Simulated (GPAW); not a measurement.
Consider AgCl (P2_1/m).

```
Ag Cl
1.0
     3.92688    0.00000    0.00000
     0.00000    4.00305    0.00000
    -0.54915    0.00000    5.57242
Ag Cl
2 2
Direct
  0.81598 0.75000 0.78192
  0.18402 0.25000 0.21808
  0.29234 0.25000 0.73744
  0.70766 0.75000 0.26256
```

Absorber: atom 3, with 3 Ag at 2.77 Å, 2 Ag at 2.86 Å and 1 Ag at 2.90 Å (distorted octahedral, site symmetry m). Method: GPAW, LDA, full core hole (charged cell), 8-atom cell with 5.6 Å between holes, 5×5×4 k points, dipole transitions, Gaussian full width 0.9 eV up to 4 eV, rising linearly to 3.5 eV at 25 eV.

Question: Where do the maxima of the Cl K edge fall?

Main maxima up to 24 eV above the zero (height): 3.0 eV (1.47), 6.8 eV (2.46) and 17.1 eV (1.41). A K edge sees empty p states on the absorber. The total-energy difference plus the lowest empty eigenvalue puts the zero at 2824.12 eV. One term is added: -17.80 eV, since the hole is spin-paired here and a spin-polarised one costs that much less in the free atom (computed apart). The photon energy is then 2806.32 eV. The functional and the charged cell's background leave an error in such absolute values: in the free atom LDA prices this hole 9.7 eV below PBE (computed apart), and PBE is itself good to a few eV.

The Cl K spectrum (energy from the lowest empty level; intensity scaled to a mean of 1 over the first 20 eV; polarised curves are means over the symmetry-equivalent atoms):

```
E (eV)  isotropic  ε ∥ x  ε ∥ y  ε ∥ z
  -2.0       0.00   0.00   0.00   0.00
  -1.5       0.00   0.00   0.00   0.00
  -1.0       0.00   0.00   0.00   0.00
  -0.5       0.00   0.00   0.00   0.00
   0.0       0.01   0.01   0.01   0.01
   0.5       0.05   0.05   0.05   0.05
   1.0       0.11   0.12   0.11   0.11
   1.5       0.29   0.33   0.29   0.24
   2.0       0.79   0.97   0.82   0.58
   2.5       1.26   1.51   1.22   1.06
   3.0       1.47   1.52   1.35   1.55
   3.5       1.27   1.03   1.21   1.56
   4.0       0.87   0.53   0.84   1.24
   4.5       0.66   0.49   0.73   0.76
   5.0       0.90   0.86   1.04   0.78
   5.5       1.34   1.35   1.45   1.21
   6.0       1.88   2.00   2.07   1.57
   6.5       2.36   2.61   2.69   1.80
   7.0       2.41   2.61   2.67   1.95
   7.5       1.94   2.06   2.03   1.74
   8.0       1.33   1.38   1.25   1.38
   8.5       0.91   0.83   0.72   1.16
   9.0       0.68   0.55   0.50   0.99
   9.5       0.57   0.45   0.42   0.83
  10.0       0.52   0.44   0.40   0.71
  10.5       0.51   0.48   0.40   0.65
  11.0       0.49   0.48   0.40   0.59
  11.5       0.45   0.44   0.39   0.53
  12.0       0.42   0.40   0.38   0.48
  12.5       0.43   0.41   0.41   0.46
  13.0       0.48   0.49   0.48   0.48
  13.5       0.59   0.63   0.59   0.53
  14.0       0.72   0.80   0.75   0.61
  14.5       0.88   0.98   0.94   0.73
  15.0       1.04   1.13   1.12   0.88
  15.5       1.18   1.22   1.28   1.05
  16.0       1.29   1.28   1.38   1.22
  16.5       1.37   1.32   1.43   1.36
  17.0       1.41   1.34   1.44   1.44
  17.5       1.40   1.34   1.39   1.45
  18.0       1.35   1.31   1.33   1.40
  18.5       1.28   1.25   1.27   1.31
  19.0       1.22   1.19   1.22   1.24
  19.5       1.19   1.15   1.21   1.21
  20.0       1.19   1.14   1.22   1.22
  20.5       1.21   1.16   1.23   1.24
  21.0       1.22   1.18   1.22   1.26
  21.5       1.22   1.20   1.19   1.26
  22.0       1.20   1.21   1.15   1.25
  22.5       1.19   1.22   1.12   1.23
  23.0       1.18   1.24   1.11   1.21
  23.5       1.20   1.26   1.12   1.21
  24.0       1.23   1.29   1.17   1.23
  24.5       1.29   1.35   1.25   1.27
  25.0       1.37   1.42   1.34   1.34
  25.5       1.45   1.51   1.44   1.41
  26.0       1.53   1.59   1.53   1.47
  26.5       1.58   1.64   1.59   1.52
  27.0       1.60   1.65   1.63   1.53
  27.5       1.58   1.62   1.63   1.51
  28.0       1.52   1.53   1.59   1.45
  28.5       1.44   1.43   1.53   1.37
  29.0       1.34   1.31   1.44   1.28
  29.5       1.25   1.20   1.35   1.20
  30.0       1.17   1.11   1.27   1.14
  30.5       1.11   1.05   1.19   1.10
  31.0       1.07   1.01   1.12   1.08
  31.5       1.05   1.00   1.08   1.08
  32.0       1.04   0.99   1.04   1.08
```

The holes are only 5.6 Å apart, so the shape is probably not converged with cell size; no larger cell was run here. The mesh is coarse (0.28 Å⁻¹ between points), so small maxima may be mesh ripples. The structure is a computed Materials Project entry and may be a hypothetical form.

Measured cost of the runs behind these results (GPAW, LDA, AgCl, cutoff 430 eV), all on 4 MPI ranks of Intel Xeon Platinum 8375C at 2.90GHz (Ice Lake), shared host:

| run | atoms | k-mesh | spectrum's k-mesh | empty bands | core hole | wall time |
| --- | --- | --- | --- | --- | --- | --- |
| SCF | 4 | 6×6×5 | – | – | – | 16 s |
| core-level spectrum | 8 | 4×4×3 | 5×5×4 | 107 | FCH | 98 s |

[Banner, clock and machine lines of the logs are left out without a mark of their own.]

[Logs are printed without paths, hosts, clocks, repeated set-up lines and the standing remarks that a program may print on its own settings, such as how far it seeks lower states.]

[Hosts, paths, dates, database ids (printed as entryN), source tags and the programs' standing remarks are cut or masked in the printed files.]

[Lists of maxima count a maximum above −3 eV only where it reaches 4 % of the highest in the window and stands out from its surroundings by 2 % of it (1.5 % where it reaches 55 %); shoulders and weaker maxima are passed over, and of the rest the first, up to two pre-edge ones and the few strongest are named.]
